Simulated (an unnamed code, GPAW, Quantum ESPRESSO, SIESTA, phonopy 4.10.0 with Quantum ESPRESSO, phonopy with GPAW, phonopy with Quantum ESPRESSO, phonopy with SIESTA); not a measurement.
# KTaO3 (Pm-3m): modes at Γ in several programs

Is this structure of KTaO3 (Pm-3m) stable at the zone centre, and do the programs agree?

Program: Quantum ESPRESSO 7.5. Level of theory: DFT PBE, plane waves, GBRV ultrasoft pseudopotentials (first level). Results are calculated unless marked as measured.

### 1. Set-up

Symmetry: Pm-3m, No. 221, cubic system. The conventional cell has a = 3.988 Å, b = 3.988 Å, c = 3.988 Å, α = 90.00°, β = 90.00°, γ = 90.00°. K has 12 O at 2.82 Å nearest. Ta has 6 O at 1.99 Å nearest. Nearest to O lie 2 Ta at 1.99 Å and 4 K at 2.82 Å. Farther neighbours and most contacts between anions are not listed.

### 2. A probe with smearing

A cheap run with smearing and empty bands tells whether the crystal has a gap, which sets the smearing width and the k meshes later on.

This step: DFT PBE, scalar-relativistic, plane waves, PAW; PAW set soft_1 (unnamed code).

Input file input.yaml:

```yaml
crystal:
  lattice:
    - [3.9883, 0.0, 0.0]
    - [0.0, 3.9883, 0.0]
    - [0.0, 0.0, 3.9883]
  atoms:
    - { symbol: K, position: [0.5, 0.5, 0.5] }
    - { symbol: Ta, position: [0.0, 0.0, 0.0] }
    - { symbol: O, position: [0.5, 0.0, 0.0] }
    - { symbol: O, position: [0.0, 0.5, 0.0] }
    - { symbol: O, position: [0.0, 0.0, 0.5] }
kpoints:
  mp_grid: { grid: [4, 4, 4] }
hamiltonian:
  xc: pbe
  pseudopotentials: { kind: paw, paw: { folder: soft_1 } }
scf:
  occupations: { method: gaussian, width: 0.1 }
output:
  forces: true
  stress: true
  eigenvalues: true
```

On the command line:

```bash
$ dft run input.yaml --threads 4 --pin off --max-ram 9216MiB --backend cpu --events-out ev --progress --plain --runs-dir out
```

Numbers of over 12 decimals in the logs are rounded to 6 here.

The program printed:

```text
Engine: dft, aarch64-unknown-linux-gnu
Pseudopotentials: kind: paw
Pseudopotential: K, paw, valence charge 9, recommended cutoff 420 eV (normal), soft_1/K.paw
Pseudopotential: Ta, paw, valence charge 13, recommended cutoff 420 eV (normal), soft_1/Ta.paw
Pseudopotential: O, paw, valence charge 6, recommended cutoff 420 eV (normal), soft_1/O.paw
Functional definition: PBE
  parameter kappa = 0.804
  parameter beta = 0.066725
  exchange = pbe_x(kappa = kappa, mu = beta*pi^2/3)
  correlation = pbe_c(beta = beta)
Crystal: 5 atoms, lattice volume = 63.440 Å³
Basis set: ecut = 420 eV, 1237 PW (Γ), exchange–correlation on 54×54×54 points (8 copies of the dense FFT grid, shifted against one another)
Bands: 25, of which v1, the nominal top of the filled ones, is band 20 counted from 1 (19 counted from 0)
Symmetry: 48 space group operations
Space group: Pm-3m (ITA 221), of the structure as read, at distance tolerance 4.0e-5 Å
[...]
--- Forces (eV/Å), atoms counted from 1 ---
  atom   1  K      0.00000000    -0.00000000     0.00000000
  atom   2  Ta     0.00000000    -0.00000000    -0.00000000
  atom   3  O      0.00000000    -0.00000000     0.00000000
  atom   4  O      0.00000000    -0.00000000    -0.00000000
  atom   5  O      0.00000000     0.00000000    -0.00000000
  max |Σ_I F_I| component: 4.08e-29 eV/Å
--- Stress (GPa, compression-positive) ---
        5.273247      -0.000000      -0.000000
        0.000000       5.273247       0.000000
        0.000000       0.000000       5.273247
  P = ⅓ Tr σ = 5.2732 GPa (52.732 kbar)
--- Band table (eV; the first three rows and the last of 10) ---
  k-point 0: bands = [... 16 lower, 7.6755, 8.1087, 8.1087, 8.1087, 10.9488, 10.9488, 10.9488, 15.3672, ... 1 higher]
  k-point 1: bands = [... 16 lower, 7.0682, 7.4394, 7.9506, 7.9506, 11.0257, 12.4330, 12.4330, 15.5730, ... 1 higher]
  k-point 2: bands = [... 16 lower, 6.6065, 7.2220, 7.8866, 7.8866, 11.1061, 13.7809, 13.7809, 15.5889, ... 1 higher]
  k-point 9: bands = [... 16 lower, 4.8393, 8.7350, 8.7350, 8.7350, 15.2360, 15.2360, 15.2360, 17.6399, ... 1 higher]
[key lines of the parts left out:]
SCF converged after 8 iterations
Free energy (F): -13179.207646 eV
Fermi energy:    9.841972 eV
```

Run time: 0.58 s. Hardware: 4 threads of Arm Neoverse V1, shared host; peak memory 0.33 GiB; 1.7 s of CPU time.

Worked out from the results:

* pressure: 5.273 GPa
* gap on the k-mesh: 2.214 eV
* volume per atom: 12.69 Å³

A gap of 2.2 eV opens on this mesh, so the crystal is taken as an insulator; the start stands at 5.3 GPa.

### 3. Relaxing the cell, Quantum ESPRESSO PBE

A level has its own equilibrium cell, which is sought here; levels that aren't relaxed below take the first one's cell. Plane waves with GBRV ultrasoft potentials: the basis doesn't move with the atoms and converges with the cutoff.

This step: DFT PBE, plane waves, GBRV ultrasoft pseudopotentials (Quantum ESPRESSO 7.5).

Input file relax.py:

```python
import os
import numpy as np
from ase.io import read, write
from ase.calculators.espresso import Espresso, EspressoProfile
from ase.constraints import FixSymmetry
from ase.optimize import BFGS
from ase.filters import FrechetCellFilter

def calculator(label):
    return Espresso(profile=EspressoProfile(command='mpirun -n 4 pw.x -nk 4', pseudo_dir=os.path.abspath('pseudo')), directory=label,
                    pseudopotentials={'K': 'K.upf', 'Ta': 'Ta.upf', 'O': 'O.upf'}, kpts=(6, 6, 6),
                    input_data=dict(ecutwfc=61.0, ecutrho=366.0, occupations='smearing', smearing='gaussian', degauss=0.002, conv_thr=1e-10,
                                    mixing_beta=0.7, electron_maxstep=200, tprnfor=True, tstress=True, disk_io='none'))

atoms = read('POSCAR')
atoms.set_constraint(FixSymmetry(atoms, symprec=1e-3))
atoms.calc = calculator('relax')
opt = BFGS(FrechetCellFilter(atoms), trajectory='relax.traj')
if not opt.run(fmax=0.002, steps=80):
    raise RuntimeError('relaxation not converged')
print('cell', atoms.cell.cellpar().round(4), 'volume per atom', round(atoms.get_volume() / len(atoms), 4))
```

Input file POSCAR:

```
K  Ta O 
 1.0000000000000000
     3.9883000000000002    0.0000000000000000    0.0000000000000000
     0.0000000000000000    3.9883000000000002    0.0000000000000000
     0.0000000000000000    0.0000000000000000    3.9883000000000002
 K   Ta  O  
   1   1   3
Direct
  0.5000000000000000  0.5000000000000000  0.5000000000000000
  0.0000000000000000  0.0000000000000000  0.0000000000000000
  0.5000000000000000  0.0000000000000000  0.0000000000000000
  0.0000000000000000  0.5000000000000000  0.0000000000000000
  0.0000000000000000  0.0000000000000000  0.5000000000000000
```

On the command line:

```bash
$ python relax.py
```

The program printed:

```text
[clock times left out]
Step          Energy          fmax
BFGS:    0    -4031.548217        0.461732
BFGS:    1    -4031.556862        0.396452
BFGS:    2    -4031.582427        0.013214
BFGS:    3    -4031.582518        0.000444
cell [ 4.0268  4.0268  4.0268 90.     90.     90.    ] volume per atom 13.059
```

The steps of the relaxation:

| step | energy less that of the first step (eV) | volume (Å³) |
| --- | --- | --- |
| 1 | 0.0000 | 63.44 |
| 2 | -0.0086 | 63.69 |
| 3 | -0.0342 | 65.24 |
| 4 | -0.0343 | 65.30 |

| conventional cell, symmetrised | before | after | change |
| --- | --- | --- | --- |
| a (Å) | 3.988 | 4.027 | +1.0 % |
| b (Å) | 3.988 | 4.027 | +1.0 % |
| c (Å) | 3.988 | 4.027 | +1.0 % |
| volume (Å³/atom) | 12.69 | 13.06 | +2.9 % |

The relaxed structure:

```cif
data_structure
_symmetry_space_group_name_H-M 'P 1'
_symmetry_Int_Tables_number 1
_cell_length_a 4.0268
_cell_length_b 4.0268
_cell_length_c 4.0268
_cell_angle_alpha 90.000
_cell_angle_beta 90.000
_cell_angle_gamma 90.000
_cell_volume 65.30
loop_
_atom_site_label
_atom_site_type_symbol
_atom_site_fract_x
_atom_site_fract_y
_atom_site_fract_z
_atom_site_occupancy
K1 K 0.50000 0.50000 0.50000 1
Ta2 Ta 0.00000 0.00000 0.00000 1
O3 O 0.50000 0.00000 0.00000 1
O4 O 0.00000 0.50000 0.00000 1
O5 O 0.00000 0.00000 0.50000 1
```

Numbers from this step:

* volume per atom: 13.06 Å³

The cutoff is raised for this step, since the stress converges more slowly than the forces and a low one would shrink the cell.

### 4. Displaced cells, Quantum ESPRESSO PBE (own cell)

At the zone centre all cells move alike, so single atoms of the unit cell are moved, by 0.02 Å along the few directions that symmetry leaves unlike.

Input file forces.py:

```python
import os
import numpy as np
from ase.io import read, write
from ase.calculators.espresso import Espresso, EspressoProfile
from glob import glob

def calculator(label):
    return Espresso(profile=EspressoProfile(command='mpirun -n 4 pw.x -nk 4', pseudo_dir=os.path.abspath('pseudo')), directory=label,
                    pseudopotentials={'K': 'K.upf', 'Ta': 'Ta.upf', 'O': 'O.upf'}, kpts=(6, 6, 6),
                    input_data=dict(ecutwfc=45.0, ecutrho=270.0, occupations='smearing', smearing='gaussian', degauss=0.002, conv_thr=1e-10,
                                    mixing_beta=0.7, electron_maxstep=200, tprnfor=True, tstress=False, disk_io='none'))

forces = []
for name in sorted(glob('POSCAR-*')):
    atoms = read(name, format='vasp')
    atoms.calc = calculator(name.replace('POSCAR', 'disp'))
    forces.append(atoms.get_forces())
    print(name, 'energy', round(atoms.get_potential_energy(), 6), 'eV  largest force', round(float(abs(forces[-1]).max()), 5), 'eV/A', flush=True)
np.save('forces.npy', np.array(forces))
```

Input file POSCAR:

```
K  Ta O 
 1.0000000000000000
     4.0268018000000021    0.0000000000000000    0.0000000000000000
     0.0000000000000000    4.0268018000000021    0.0000000000000000
     0.0000000000000000    0.0000000000000000    4.0268018000000021
 K   Ta  O  
   1   1   3
Direct
  0.5000000000000000  0.5000000000000000  0.5000000000000000
  0.0000000000000000  0.0000000000000000  0.0000000000000000
  0.5000000000000000  0.0000000000000000  0.0000000000000000
  0.0000000000000000  0.5000000000000000  0.0000000000000000
  0.0000000000000000  0.0000000000000000  0.5000000000000000
```

Input file displace.py:

```python
import phonopy
from phonopy.interface.calculator import read_crystal_structure, write_supercells_with_displacements

cell, info = read_crystal_structure('POSCAR', interface_mode='vasp')
ph = phonopy.Phonopy(cell, supercell_matrix=[1, 1, 1], primitive_matrix='P')
ph.generate_displacements(distance=0.02)
write_supercells_with_displacements('vasp', ph.supercell, ph.supercells_with_displacements)
ph.save('phonopy_disp.yaml')
print(len(ph.supercells_with_displacements), 'displaced supercells of', len(ph.supercell), 'atoms')
```

On the command line:

```bash
$ python displace.py
$ python forces.py
```

The program printed:

```text
POSCAR-001 energy -4031.533966 eV  largest force 0.07548 eV/A
POSCAR-002 energy -4031.534513 eV  largest force 0.04386 eV/A
POSCAR-003 energy -4031.533262 eV  largest force 0.13863 eV/A
```

The largest force components lie between 0.044 and 0.14 eV/Å. The forces are taken at 45 Ry, well under the cutoff of the relaxation, so they carry a larger basis error.

### 5. From forces to phonons, Quantum ESPRESSO PBE (own cell)

Forces over shifts give the constants, symmetry fills in the rest, and the drift of the forces is removed so that the acoustic modes vanish at Γ.

Input file phonons.py:

```python
import numpy as np
import phonopy

ph = phonopy.load('phonopy_disp.yaml', produce_fc=False, is_nac=False)
f = np.load('forces.npy')
ph.forces = f - f.mean(axis=1, keepdims=True)
ph.produce_force_constants()
ph.symmetrize_force_constants()
ph.run_qpoints([[0, 0, 0]])
print('THz', np.round(ph.qpoints.frequencies[0], 3))
ph.set_irreps([0, 0, 0], degeneracy_tolerance=0.05)
ph.show_irreps()
```

On the command line:

```bash
$ python phonons.py
```

The program printed:

```text
THz [-1.266 -1.266 -1.266 -0.     0.     0.     5.341  5.341  5.341  7.863
  7.863  7.863 15.269 15.269 15.269]

-------------------------------
  Irreducible representations
-------------------------------
q-point: [0. 0. 0.]
Point group: m-3m
Point group at q-point: m-3m

Original rotation matrices:

     1         2         3         4         5         6
 --------  --------  --------  --------  --------  --------
  1  0  0  -1  0  0   0 -1  0   0  1  0  -1  0  0   1  0  0
  0  1  0   0 -1  0   1  0  0  -1  0  0   0 -1  0   0  1  0
  0  0  1   0  0 -1   0  0  1   0  0 -1   0  0  1   0  0 -1

     7         8         9        10        11        12
 --------  --------  --------  --------  --------  --------
  0  1  0   0 -1  0   1  0  0  -1  0  0   0 -1  0   0  1  0
 -1  0  0   1  0  0   0 -1  0   0  1  0  -1  0  0   1  0  0
  0  0  1   0  0 -1   0  0 -1   0  0  1   0  0 -1   0  0  1

    13        14        15        16        17        18
 --------  --------  --------  --------  --------  --------
 -1  0  0   1  0  0   0  1  0   0 -1  0   0  0  1   0  0 -1
  0  1  0   0 -1  0   1  0  0  -1  0  0   1  0  0  -1  0  0
  0  0 -1   0  0  1   0  0 -1   0  0  1   0  1  0   0 -1  0

    19        20        21        22        23        24
 --------  --------  --------  --------  --------  --------
  0  0  1   0  0 -1   0  0  1   0  0 -1   0  0  1   0  0 -1
  0 -1  0   0  1  0  -1  0  0   1  0  0   0  1  0   0 -1  0
  1  0  0  -1  0  0   0 -1  0   0  1  0  -1  0  0   1  0  0

    25        26        27        28        29        30
 --------  --------  --------  --------  --------  --------
  0  0 -1   0  0  1   0  0 -1   0  0  1   0  0 -1   0  0  1
  1  0  0  -1  0  0   0 -1  0   0  1  0  -1  0  0   1  0  0
  0 -1  0   0  1  0  -1  0  0   1  0  0   0  1  0   0 -1  0

    31        32        33        34        35        36
 --------  --------  --------  --------  --------  --------
  0  0 -1   0  0  1   0  1  0   0 -1  0   1  0  0  -1  0  0
[...]
37        38        39        40        41        42
 --------  --------  --------  --------  --------  --------
[...]
43        44        45        46        47        48
 --------  --------  --------  --------  --------  --------
[...]
Transformation matrix:

 1.000  0.000  0.000
 0.000  1.000  0.000
 0.000  0.000  1.000

Rotation matrices after transformation matrix:

     E         i        C4        S4       C4^2       sgh
 --------  --------  --------  --------  --------  --------
[...]
C4        S4       C4^2       sgh       C2        sgd
 --------  --------  --------  --------  --------  --------
[...]
C4^2       sgh       C2        sgd       C3        S6
 --------  --------  --------  --------  --------  --------
[...]
C2        sgd       C3        S6        C4        S4
 --------  --------  --------  --------  --------  --------
[...]
C3        S6        C2        sgd       C3        S6
 --------  --------  --------  --------  --------  --------
[...]
C4        S4        C3        S6        C4        S4
 --------  --------  --------  --------  --------  --------
[...]
0  1  0   0 -1  0   0  0  1   0  0 -1   0  0  1   0  0 -1
  1  0  0  -1  0  0   1  0  0  -1  0  0   0 -1  0   0  1  0

    C3        S6        C2        sgd       C3        S6
 --------  --------  --------  --------  --------  --------
  0 -1  0   0  1  0  -1  0  0   1  0  0   0 -1  0   0  1  0
  0  0  1   0  0 -1   0  0  1   0  0 -1   0  0 -1   0  0  1
 -1  0  0   1  0  0   0  1  0   0 -1  0   1  0  0  -1  0  0

    C2        sgd       C3        S6        C4        S4
 --------  --------  --------  --------  --------  --------
 -1  0  0   1  0  0   0  1  0   0 -1  0   1  0  0  -1  0  0
  0  0 -1   0  0  1   0  0 -1   0  0  1   0  0 -1   0  0  1
  0 -1  0   0  1  0  -1  0  0   1  0  0   0  1  0   0 -1  0

Character table:

  1 (  -1.266): T1u
    ( 3,   0.0) ( 3, 180.0) ( 1,   0.0) ( 1, 180.0) ( 1, 180.0) ( 1,   0.0)
    ( 1,   0.0) ( 1, 180.0) ( 1, 180.0) ( 1,   0.0) ( 1, 180.0) ( 1,   0.0)
    ( 1, 180.0) ( 1,   0.0) ( 1, 180.0) ( 1,   0.0) ( 0,   0.0) ( 0,   0.0)
    ( 1, 180.0) ( 1,   0.0) ( 0,   0.0) ( 0,   0.0) ( 1,   0.0) ( 1, 180.0)
    ( 0,   0.0) ( 0,   0.0) ( 1, 180.0) ( 1,   0.0) ( 0,   0.0) ( 0,   0.0)
    ( 1,   0.0) ( 1, 180.0) ( 0,   0.0) ( 0,   0.0) ( 1,   0.0) ( 1, 180.0)
    ( 0,   0.0) ( 0,   0.0) ( 1, 180.0) ( 1,   0.0) ( 0,   0.0) ( 0,   0.0)
    ( 1, 180.0) ( 1,   0.0) ( 0,   0.0) ( 0,   0.0) ( 1,   0.0) ( 1, 180.0)

  4 (   0.000): T1u
    ( 3,   0.0) ( 3, 180.0) ( 1,   0.0) ( 1, 180.0) ( 1, 180.0) ( 1,   0.0)
    ( 1,   0.0) ( 1, 180.0) ( 1, 180.0) ( 1,   0.0) ( 1, 180.0) ( 1,   0.0)
    ( 1, 180.0) ( 1,   0.0) ( 1, 180.0) ( 1,   0.0) ( 0,   0.0) ( 0,   0.0)
    ( 1, 180.0) ( 1,   0.0) ( 0,   0.0) ( 0,   0.0) ( 1,   0.0) ( 1, 180.0)
    ( 0,   0.0) ( 0,   0.0) ( 1, 180.0) ( 1,   0.0) ( 0,   0.0) ( 0,   0.0)
    ( 1,   0.0) ( 1, 180.0) ( 0,   0.0) ( 0,   0.0) ( 1,   0.0) ( 1, 180.0)
    ( 0,   0.0) ( 0,   0.0) ( 1, 180.0) ( 1,   0.0) ( 0,   0.0) ( 0,   0.0)
    ( 1, 180.0) ( 1,   0.0) ( 0,   0.0) ( 0,   0.0) ( 1,   0.0) ( 1, 180.0)

  7 (   5.341): T1u
[...]
10 (   7.863): T2u
[...]
13 (  15.269): T1u
    ( 3,   0.0) ( 3, 180.0) ( 1,   0.0) ( 1, 180.0) ( 1, 180.0) ( 1,   0.0)
    ( 1,   0.0) ( 1, 180.0) ( 1, 180.0) ( 1,   0.0) ( 1, 180.0) ( 1,   0.0)
    ( 1, 180.0) ( 1,   0.0) ( 1, 180.0) ( 1,   0.0) ( 0,   0.0) ( 0,   0.0)
    ( 1, 180.0) ( 1,   0.0) ( 0,   0.0) ( 0,   0.0) ( 1,   0.0) ( 1, 180.0)
    ( 0,   0.0) ( 0,   0.0) ( 1, 180.0) ( 1,   0.0) ( 0,   0.0) ( 0,   0.0)
    ( 1,   0.0) ( 1, 180.0) ( 0,   0.0) ( 0,   0.0) ( 1,   0.0) ( 1, 180.0)
    ( 0,   0.0) ( 0,   0.0) ( 1, 180.0) ( 1,   0.0) ( 0,   0.0) ( 0,   0.0)
    ( 1, 180.0) ( 1,   0.0) ( 0,   0.0) ( 0,   0.0) ( 1,   0.0) ( 1, 180.0)
```

Numbers from this step:

| Quantity | Value |
| --- | --- |
| highest optical zone-centre mode (no LO-TO term) | 509.3 cm⁻¹ |
| lowest optical zone-centre mode | -42.25 cm⁻¹ |

No LO-TO term; unit eigenvectors of the mass-weighted matrix. The modes at Γ (shares of kinetic energy by element, %) (negative means imaginary):

| mode | frequency (cm⁻¹) | symmetry | K % | Ta % | O % |
| --- | --- | --- | --- | --- | --- |
| 1 | -42.2 | T1u | 3 | 26 | 71 |
| 2 | -42.2 | T1u | 3 | 26 | 71 |
| 3 | -42.2 | T1u | 3 | 26 | 71 |
| 4 | 0.0 | T1u | 15 | 68 | 18 |
| 5 | 0.0 | T1u | 15 | 68 | 18 |
| 6 | 0.0 | T1u | 15 | 68 | 18 |
| 7 | 178.2 | T1u | 83 | 6 | 11 |
| 8 | 178.2 | T1u | 83 | 6 | 11 |
| 9 | 178.2 | T1u | 83 | 6 | 11 |
| 10 | 262.3 | T2u | 0 | 0 | 100 |
| 11 | 262.3 | T2u | 0 | 0 | 100 |
| 12 | 262.3 | T2u | 0 | 0 | 100 |
| 13 | 509.3 | T1u | 0 | 0 | 100 |
| 14 | 509.3 | T1u | 0 | 0 | 100 |
| 15 | 509.3 | T1u | 0 | 0 | 100 |

Displacements in mode 1 (-42.2 cm⁻¹), the largest set to 1:
```
K1  -0.02 -0.03  0.21
Ta2  0.03  0.04 -0.30
O3  -0.11 -0.12  0.92
O4  -0.11 -0.13  0.92
O5  -0.11 -0.12  1.00
```

Displacements in mode 14 (509.3 cm⁻¹), the largest set to 1:
```
K1   0.00  0.00 -0.01
Ta2  0.00  0.00  0.01
O3   0.00 -0.38 -0.53
O4   0.00  0.72 -0.53
O5   0.00 -0.38  1.00
```

The lowest optical mode at Γ is imaginary, 42i cm⁻¹.

### 6. The level's own cell, GPAW PBE

A level has its own equilibrium cell, which is sought here; levels that aren't relaxed below take the first one's cell. Plane waves don't move with the atoms and converge with the cutoff; the PAW setups add fixed atomic parts.

This step: DFT PBE, scalar-relativistic, plane waves, GPAW PAW setups (GPAW 26.7.0).

Input file relax.py:

```python
import os
import numpy as np
from ase.io import read, write
from gpaw import GPAW, PW, FermiDirac
from ase.constraints import FixSymmetry
from ase.optimize import BFGS
from ase.filters import FrechetCellFilter

def calculator(label):
    return GPAW(mode=PW(850), xc='PBE', kpts={'size': (6, 6, 6), 'gamma': True}, occupations=FermiDirac(0.01),
                convergence={'forces': 1e-4, 'density': 1e-7}, maxiter=200, txt=label + '.txt')

atoms = read('POSCAR')
atoms.set_constraint(FixSymmetry(atoms, symprec=1e-3))
atoms.calc = calculator('relax')
opt = BFGS(FrechetCellFilter(atoms), trajectory='relax.traj')
if not opt.run(fmax=0.002, steps=80):
    raise RuntimeError('relaxation not converged')
print('cell', atoms.cell.cellpar().round(4), 'volume per atom', round(atoms.get_volume() / len(atoms), 4))
```

POSCAR is that of step 4.

On the command line:

```bash
$ mpirun -n 4 gpaw python relax.py
```

The program printed:

```text
[clock times left out]
Step          Energy          fmax
BFGS:    0      -39.984330        0.032800
BFGS:    1      -39.984387        0.028488
BFGS:    2      -39.984550        0.000102
cell [ 4.0297  4.0297  4.0297 90.     90.     90.    ] volume per atom 13.087
cell [ 4.0297  4.0297  4.0297 90.     90.     90.    ] volume per atom 13.087
cell [ 4.0297  4.0297  4.0297 90.     90.     90.    ] volume per atom 13.087
cell [ 4.0297  4.0297  4.0297 90.     90.     90.    ] volume per atom 13.087
```

Little changed from the start: no atom moved by 0.005 Å and no cell edge by 0.1 %.

Numbers from this step:

| Item | Value |
| --- | --- |
| volume per atom | 13.09 Å³ |

Its volume is 0.2 % above that of the first level. The cutoff is raised for this step, since the stress converges more slowly than the forces and a low one would shrink the cell.

[end of part 1 of 2]

[Host names and launcher messages were left out of these logs when they were recorded.]

[Logs are printed without paths, hosts, clocks, repeated set-up lines and the standing remarks that a program may print on its own settings, such as how far it seeks lower states.]

[Hosts, paths, dates, database ids (printed as entryN), source tags and the programs' standing remarks are cut or masked in the printed files.]
